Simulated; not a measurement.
System: GdInPt, space group P-62m.

It takes space group P-62m (No. 189, hexagonal). The conventional cell has a = 8.238 Å, b = 8.238 Å, c = 4.308 Å, α = 90.00°, β = 90.00°, γ = 120.00°. Nearest to Gd lie 5 Pt at 3.30 to 3.36 Å and 6 In at 3.55 to 3.64 Å. Nearest to In lie 4 Pt at 2.98 to 3.14 Å and 6 Gd at 3.55 to 3.64 Å and 2 In at 3.57 Å. Nearest to Pt lie 6 In at 2.98 Å and 3 Gd at 3.36 Å. Pt has 3 In at 3.14 Å and 6 Gd at 3.30 Å nearest. Farther neighbours are not listed.

```xyz
9
Lattice="8.2375 0.0000 0.0000 -4.1188 7.1339 0.0000 0.0000 0.0000 4.3082" Properties=species:S:1:pos:R:3 pbc="T T T"
Gd    2.4401    4.2264    2.1541
Gd   -1.6786    2.9075    2.1541
Gd    3.3572    0.0000    2.1541
In    1.0317    1.7869    0.0000
In   -3.0871    5.3470    0.0000
In    6.1742    0.0000    0.0000
Pt    0.0000    0.0000    2.1541
Pt    0.0000    4.7559    0.0000
Pt    4.1188    2.3780    0.0000
```

Method: PBE with U = 6 eV on Gd f; plane-wave spin-polarised DFT, collinear, PAW, self-consistent single point; PAW set soft_1. Run with cutoff 420 eV, 8×8×8 k-mesh, Fermi-Dirac occupations, smearing width 0.05 eV, search for lower states off, initial order ferro +++, supercell matrix ([1, 0, 0], [0, 1, 0], [0, 0, 1]), start orbitals atoms, PAW set soft 1, starting moments 7 7 7 0 0 0 0 0 0 μB. The run is spin-polarised. Functional: PBE with U = 6 eV on Gd f. The cell is a computed entry of a database, at its computed volume; whether it is the phase that this substance takes at low temperature was not checked, so the results belong to this structure alone. The program's own search for lower states was off in the run that this rests on. The 4f shell is half filled, so it carries no orbital moment to first order.

Q: Give the site moment at this level of theory.

By Hund's rule a half-filled 4f shell holds seven parallel spins, so Gd carries about 7 μB. The site moments add up to 21.53 μB, near the cell's 22.43 μB; the rest lies between the atoms. Symmetry leaves 4 kinds of site among the 9 atoms, and equivalent atoms carry values of equal size. Of the site moment by atom, the largest in size is 7.20 μB, on Gd1.

Site moment by atom:

```
atom  site moment (μB)
 Gd1              7.20
 Gd2              7.20
 Gd3              7.20
 In4              0.01
 In5              0.01
 In6              0.01
 Pt7             -0.01
 Pt8             -0.05
 Pt9             -0.05
```

The run (SCF, PBE+U, spin-polarised, GdInPt, 9 atoms, k-mesh 8×8×8, cutoff 420 eV) took 81 s on 8 threads of Arm Neoverse V1, shared host.

[Logs and program files are shortened in this print: banners, set-up blocks, solver, clock and traceback lines can be left out without a mark of their own.]

[Logs are printed without paths, hosts, clocks, repeated set-up lines and the standing remarks that a program may print on its own settings, such as how far it seeks lower states.]

[Hosts, paths, dates, database ids (printed as entryN), source tags and the programs' standing remarks are cut or masked in the printed files.]

[Where a cell is said to come from a database of computed structures, the database is the Materials Project.]
